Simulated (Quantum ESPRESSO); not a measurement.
# RbBr (Fm-3m): phonons by level of theory

Aim: how far do the phonons of RbBr (Fm-3m) hang on the functional and the potentials?

Main program and level: Quantum ESPRESSO 7.5; DFT LDA, scalar-relativistic, plane waves, PseudoDojo norm-conserving pseudopotentials.

The database entry behind the starting cell differs from later determinations by our own check (about 0.5 % short), so it need not match the best structure at ambient conditions.

## (1) The starting structure

It takes space group Fm-3m (No. 225, cubic). The conventional cell has a = 6.854 Å, b = 6.854 Å, c = 6.854 Å, α = 90.00°, β = 90.00°, γ = 90.00°. Nearest to Rb lie 6 Br at 3.43 Å. Nearest to Br lie 6 Rb at 3.43 Å. Farther neighbours and most contacts between anions are not listed.

## (2) A probe with smearing

A cheap run with smearing and empty bands tells whether the crystal has a gap, which decides between fixed occupations and smearing later on.

Contents of probe.in:

```
 &control
    calculation='scf',
    prefix='x',
    outdir='./tmp',
    pseudo_dir='./pseudo',
    tprnfor=.true.,
    tstress=.true.,
    verbosity='high',
 /
 &system
    ibrav=0,
    nat=2,
    ntyp=2,
    ecutwfc=44.0,
    occupations='smearing',
    smearing='gaussian',
    degauss=0.01,
 /
 &electrons
    conv_thr=1.0d-07,
    mixing_beta=0.7,
    electron_maxstep=100,
 /
ATOMIC_SPECIES
 Rb     85.4678  Rb.upf
 Br     79.9040  Br.upf
CELL_PARAMETERS angstrom
     0.000000000    3.427000000    3.427000000
     3.427000000    0.000000000    3.427000000
     3.427000000    3.427000000    0.000000000
ATOMIC_POSITIONS crystal
 Rb     0.000000000   0.000000000   0.000000000
 Br     0.500000000   0.500000000   0.500000000
K_POINTS automatic
 4 4 4 0 0 0
```

Started as:

```bash
$ OMP_NUM_THREADS=1 mpirun -n 4 pw.x -nk 4 -in probe.in > probe.out
```

What it wrote:

```text
[banners, grids, parts of the stress and lines that vanish by symmetry left out]
Program PWSCF v.7.5
     Message from routine setup:
     using ibrav=0 with symmetry is DISCOURAGED, use correct ibrav instead
[...]
kinetic-energy cutoff     =      44.0000  Ry
     charge density cutoff     =     176.0000  Ry
     scf convergence threshold =      1.0E-07
[...]
Exchange-correlation= SLA  PW   NOGX NOGC
                           (   1   4   0   0   0   0   0)
[...]
48 Sym. Ops., with inversion, found
[...]
(     0          1          0      )
                  (     0          0          1      )
[...]
( -0.0000000  1.0000000  0.0000000 )
                  ( -0.0000000  0.0000000  1.0000000 )
[...]
(     1          0         -1      )
                  (     0          0         -1      )
[...]
(  0.0000000 -1.0000000 -0.0000000 )
[...]
(    -1          1          0      )
                  (     0          1         -1      )
[...]
( -1.0000000  0.0000000 -0.0000000 )
                  ( -0.0000000  1.0000000 -0.0000000 )
[...]
number of k points=     8  Gaussian smearing, width (Ry)=  0.0100
[...]
End of self-consistent calculation
[...]
the Fermi energy is     2.5235 ev
!    total energy              =     -86.03851421 Ry
[...]
convergence has been achieved in   6 iterations
[...]
atom    1 type  1   force =     0.00000000    0.00000000   -0.00000000
     atom    2 type  2   force =     0.00000000    0.00000000    0.00000000
[...]
Total force =     0.000000     Total SCF correction =     0.000000
[...]
total   stress  (Ry/bohr**3)                   (kbar)     P=      -12.64
[...]
XML data file, charge density, pseudopotentials, collected wavefunctions

   JOB DONE.
```

Run time: 3.1 s. Hardware: 4 MPI ranks of Intel Xeon at 2.70GHz, shared host; 11 s of CPU time.

Numbers from this step:

```
volume per atom   : 40.25 Å³
pressure          : -1.264 GPa
gap on the k-mesh : 3.949 eV
```

A gap of 3.9 eV opens on this mesh, so the crystal is taken as an insulator; the start stands at -1.3 GPa.

## (3) Relaxation

The relaxation runs at a cutoff a fifth above that of the response, since stress converges more slowly with the basis than frequencies do. Forces and stress are brought to rest with tight thresholds.

Contents of relax.in:

```
 &control
    calculation='vc-relax',
    prefix='x',
    outdir='./tmp',
    pseudo_dir='./pseudo',
    tprnfor=.true.,
    tstress=.true.,
    forc_conv_thr=2.0d-05,
    etot_conv_thr=1.0d-07,
    nstep=40,
 /
 &system
    ibrav=0,
    nat=2,
    ntyp=2,
    ecutwfc=53,
    occupations='fixed',
    nbnd=10,
 /
 &electrons
    conv_thr=1.0d-11,
    mixing_beta=0.7,
    electron_maxstep=100,
 /
 &ions
 /
 &cell
    press_conv_thr=0.2,
 /
ATOMIC_SPECIES
 Rb     85.4678  Rb.upf
 Br     79.9040  Br.upf
CELL_PARAMETERS angstrom
     0.000000000    3.427000000    3.427000000
     3.427000000    0.000000000    3.427000000
     3.427000000    3.427000000    0.000000000
ATOMIC_POSITIONS crystal
 Rb     0.000000000   0.000000000   0.000000000
 Br     0.500000000   0.500000000   0.500000000
K_POINTS automatic
 6 6 6 0 0 0
```

Started as:

```bash
$ OMP_NUM_THREADS=1 mpirun -n 4 pw.x -nk 4 -in relax.in > relax.out
```

What it wrote:

```text
[banners, grids, parts of the stress and lines that vanish by symmetry left out]
[banner, memory and clock lines left out]
Program PWSCF v.7.5

[...]
kinetic-energy cutoff     =      53.0000  Ry
     charge density cutoff     =     212.0000  Ry
     scf convergence threshold =      1.0E-11
[...]
energy convergence thresh.=      1.0E-07
     force convergence thresh. =      2.0E-05
     press convergence thresh. =      2.0E-01
     Exchange-correlation= SLA  PW   NOGX NOGC
                           (   1   4   0   0   0   0   0)
[...]
48 Sym. Ops., with inversion, found
[...]
number of k points=    16
[...]
End of self-consistent calculation
[...]
highest occupied, lowest unoccupied level (ev):     0.9750    4.9249
!    total energy              =     -86.03862956 Ry
[...]
convergence has been achieved in   9 iterations
[...]
atom    1 type  1   force =     0.00000000    0.00000000    0.00000000
     atom    2 type  2   force =    -0.00000000   -0.00000000    0.00000000
     Total force =     0.000000     Total SCF correction =     0.000000
[...]
total   stress  (Ry/bohr**3)                   (kbar)     P=      -12.35
[...]
number of bfgs steps    =   0
[...]
CELL_PARAMETERS (angstrom)
[...]
ATOMIC_POSITIONS (crystal)
Rb               0.0000000000        0.0000000000        0.0000000000
Br               0.5000000000        0.5000000000        0.5000000000
[...]
New effective cutoffs (rho, wfc):  212.69   53.22
[...]
End of self-consistent calculation
[...]
highest occupied, lowest unoccupied level (ev):     1.0181    4.9830
!    total energy              =     -86.03890762 Ry
[...]
convergence has been achieved in   7 iterations
[...]
atom    1 type  1   force =    -0.00000000   -0.00000000    0.00000000
     atom    2 type  2   force =     0.00000000    0.00000000   -0.00000000
     Total force =     0.000000     Total SCF correction =     0.000000
[...]
total   stress  (Ry/bohr**3)                   (kbar)     P=      -11.60
[...]
number of bfgs steps    =   1
[...]
WARNING: bfgs curvature condition failed, Theta= 0.855
[...]
CELL_PARAMETERS (angstrom)
[...]
ATOMIC_POSITIONS (crystal)
Rb               0.0000000000        0.0000000000       -0.0000000000
Br               0.5000000000        0.5000000000        0.5000000000
[...]
New effective cutoffs (rho, wfc):  214.04   53.56
[...]
End of self-consistent calculation
[...]
highest occupied, lowest unoccupied level (ev):     1.0835    5.0713
!    total energy              =     -86.03928921 Ry
[...]
convergence has been achieved in   8 iterations
[...]
atom    1 type  1   force =    -0.00000000    0.00000000    0.00000000
     atom    2 type  2   force =    -0.00000000    0.00000000   -0.00000000
     Total force =     0.000000     Total SCF correction =     0.000000
[...]
total   stress  (Ry/bohr**3)                   (kbar)     P=      -10.42
[...]
number of bfgs steps    =   2
[...]
CELL_PARAMETERS (angstrom)
[...]
ATOMIC_POSITIONS (crystal)
[...]
New effective cutoffs (rho, wfc):  216.08   54.07
[...]
End of self-consistent calculation
[...]
atom    1 type  1   force =     0.00000000    0.00000000   -0.00000000
     atom    2 type  2   force =    -0.00000000   -0.00000000    0.00000000
     Total force =     0.000000     Total SCF correction =     0.000000
[...]
total   stress  (Ry/bohr**3)                   (kbar)     P=       -5.34
[...]
number of bfgs steps    =   4
[...]
CELL_PARAMETERS (angstrom)
[...]
ATOMIC_POSITIONS (crystal)
[...]
New effective cutoffs (rho, wfc):  224.03   56.06
[...]
highest occupied, lowest unoccupied level (ev):     1.5818    5.7438
!    total energy              =     -86.04060945 Ry
[...]
convergence has been achieved in   9 iterations
[...]
atom    1 type  1   force =     0.00000000   -0.00000000   -0.00000000
     atom    2 type  2   force =     0.00000000    0.00000000    0.00000000
     Total force =     0.000000     Total SCF correction =     0.000000
[...]
total   stress  (Ry/bohr**3)                   (kbar)     P=        0.22
[...]
number of bfgs steps    =   5
[...]
CELL_PARAMETERS (angstrom)
[...]
ATOMIC_POSITIONS (crystal)
[...]
New effective cutoffs (rho, wfc):  223.84   56.01
[...]
highest occupied, lowest unoccupied level (ev):     1.5722    5.7309
!    total energy              =     -86.04060988 Ry
[...]
convergence has been achieved in   7 iterations
[...]
atom    1 type  1   force =     0.00000000    0.00000000    0.00000000
     atom    2 type  2   force =    -0.00000000    0.00000000    0.00000000
     Total force =     0.000000     Total SCF correction =     0.000000
[...]
total   stress  (Ry/bohr**3)                   (kbar)     P=       -0.01
[...]
number of bfgs steps    =   6
[...]
CELL_PARAMETERS (angstrom)
[...]
ATOMIC_POSITIONS (crystal)
[...]
New effective cutoffs (rho, wfc):  223.85   56.01
[...]
End of self-consistent calculation
[...]
highest occupied, lowest unoccupied level (ev):     1.5728    5.7317
!    total energy              =     -86.04060988 Ry
[...]
convergence has been achieved in   4 iterations
[...]
atom    1 type  1   force =     0.00000000    0.00000000   -0.00000000
     atom    2 type  2   force =    -0.00000000   -0.00000000    0.00000000
     Total force =     0.000000     Total SCF correction =     0.000000
[...]
total   stress  (Ry/bohr**3)                   (kbar)     P=        0.00
[...]
bfgs converged in   8 scf cycles and   7 bfgs steps
[...]
End of BFGS Geometry Optimization
     Final enthalpy           =     -86.0406098816 Ry
     File ./tmp/x.bfgs deleted, as requested
[...]
CELL_PARAMETERS (angstrom)
[...]
ATOMIC_POSITIONS (crystal)
Rb               0.0000000000       -0.0000000000        0.0000000000
Br               0.5000000000        0.5000000000        0.5000000000
[...]
Final scf calculation at the relaxed structure.
[...]
kinetic-energy cutoff     =      53.0000  Ry
     charge density cutoff     =     212.0000  Ry
     scf convergence threshold =      1.0E-13
[...]
press convergence thresh. =      2.0E-01
     Exchange-correlation= SLA  PW   NOGX NOGC
                           (   1   4   0   0   0   0   0)
[...]
48 Sym. Ops., with inversion, found
[...]
number of k points=    16
[...]
c_bands:  1 eigenvalues not converged
     c_bands:  1 eigenvalues not converged
[...]
End of self-consistent calculation
[...]
highest occupied, lowest unoccupied level (ev):     1.5728    5.7317
!    total energy              =     -86.04059643 Ry
[...]
convergence has been achieved in  11 iterations
[...]
atom    1 type  1   force =     0.00000000    0.00000000    0.00000000
     atom    2 type  2   force =     0.00000000    0.00000000    0.00000000
     Total force =     0.000000     Total SCF correction =     0.000000
[...]
total   stress  (Ry/bohr**3)                   (kbar)     P=        0.01
[...]
XML data file, charge density, pseudopotentials, collected wavefunctions
```

It took 27 s on 4 MPI ranks.

Relaxation path:

| step | energy less that of the first step (eV) | largest force (eV/Å) | pressure (GPa) | volume (Å³) |
| --- | --- | --- | --- | --- |
| 1 | 0.0000 | 0.0000 | -1.23 | 80.50 |
| 2 | -0.0038 | 0.0000 | -1.16 | 79.99 |
| 3 | -0.0090 | 0.0000 | -1.04 | 79.23 |
| 4 | -0.0156 | 0.0000 | -0.85 | 78.11 |
| 5 | -0.0229 | 0.0000 | -0.53 | 76.45 |
| 6 | -0.0269 | 0.0000 | 0.02 | 73.99 |
| 7 | -0.0269 | 0.0000 | 0.00 | 74.09 |
| 8 | -0.0269 | 0.0000 | 0.00 | 74.08 |
| 9 | -0.0268 | 0.0000 | 0.00 | 74.08 |

| conventional cell, symmetrised | before | after | change |
| --- | --- | --- | --- |
| a (Å) | 6.854 | 6.667 | -2.7 % |
| b (Å) | 6.854 | 6.667 | -2.7 % |
| c (Å) | 6.854 | 6.667 | -2.7 % |
| volume (Å³/atom) | 40.25 | 37.04 | -8.0 % |

The relaxed structure:

```xyz
2
Lattice="0.0000 3.3334 3.3334 3.3334 0.0000 3.3334 3.3334 3.3334 0.0000" Properties=species:S:1:pos:R:3 pbc="T T T"
Rb    0.0000    0.0000    0.0000
Br    3.3334    3.3334    3.3334
```

The last row of the table of steps is pw.x's closing run on a basis chosen anew for the final cell, so its energy can jump.

This step gave:

- volume per atom: 37.04 Å³
- pressure: 0.001 GPa
- gap on the k-mesh: 4.159 eV

The volume changes by -8.0 % from the cell with which this run began.

## (4) Ground state

The response is built on this ground state, so it is converged far tighter than an energy would need. With a gap, occupations are fixed, which also allows the response to an electric field.

Contents of scf.in:

```
 &control
    calculation='scf',
    prefix='x',
    outdir='./tmp',
    pseudo_dir='./pseudo',
    tprnfor=.true.,
    tstress=.true.,
 /
 &system
    ibrav=0,
    nat=2,
    ntyp=2,
    ecutwfc=44.0,
    occupations='fixed',
    nbnd=10,
 /
 &electrons
    conv_thr=1.0d-12,
    mixing_beta=0.7,
    electron_maxstep=100,
 /
ATOMIC_SPECIES
 Rb     85.4678  Rb.upf
 Br     79.9040  Br.upf
CELL_PARAMETERS angstrom
     0.000000000    3.333433427    3.333433427
     3.333433427    0.000000000    3.333433427
     3.333433427    3.333433427    0.000000000
ATOMIC_POSITIONS crystal
 Rb     0.000000000   0.000000000   0.000000000
 Br     0.500000000   0.500000000   0.500000000
K_POINTS automatic
 6 6 6 0 0 0
```

Started as:

```bash
$ OMP_NUM_THREADS=1 mpirun -n 4 pw.x -nk 4 -in scf.in > scf.out
```

What it wrote:

```text
[banners, grids, parts of the stress and lines that vanish by symmetry left out]
[banner, memory and clock lines left out]
Program PWSCF v.7.5

[...]
kinetic-energy cutoff     =      44.0000  Ry
     charge density cutoff     =     176.0000  Ry
     scf convergence threshold =      1.0E-12
[...]
Exchange-correlation= SLA  PW   NOGX NOGC
                           (   1   4   0   0   0   0   0)
[...]
48 Sym. Ops., with inversion, found
[...]
number of k points=    16
[...]
End of self-consistent calculation
[...]
highest occupied, lowest unoccupied level (ev):     1.5729    5.7317
!    total energy              =     -86.04050641 Ry
[...]
convergence has been achieved in  10 iterations
[...]
atom    1 type  1   force =     0.00000000    0.00000000   -0.00000000
     atom    2 type  2   force =    -0.00000000   -0.00000000    0.00000000
     Total force =     0.000000     Total SCF correction =     0.000000
[...]
total   stress  (Ry/bohr**3)                   (kbar)     P=       -0.38
[...]
XML data file, charge density, pseudopotentials, collected wavefunctions
```

Elapsed: 5.2 s, on 4 MPI ranks; 20 s of CPU time.

Read from the output:

| Item | Value |
| --- | --- |
| pressure | -0.038 GPa |

The cell stands at -0.038 GPa, close enough for phonons.

[end of part 1 of 4]

[Host names and launcher messages were left out of these logs when they were recorded.]

[Logs are printed without paths, hosts, clocks, repeated set-up lines and the standing remarks that a program may print on its own settings, such as how far it seeks lower states.]

[Hosts, paths, dates, database ids (printed as entryN), source tags and the programs' standing remarks are cut or masked in the printed files.]
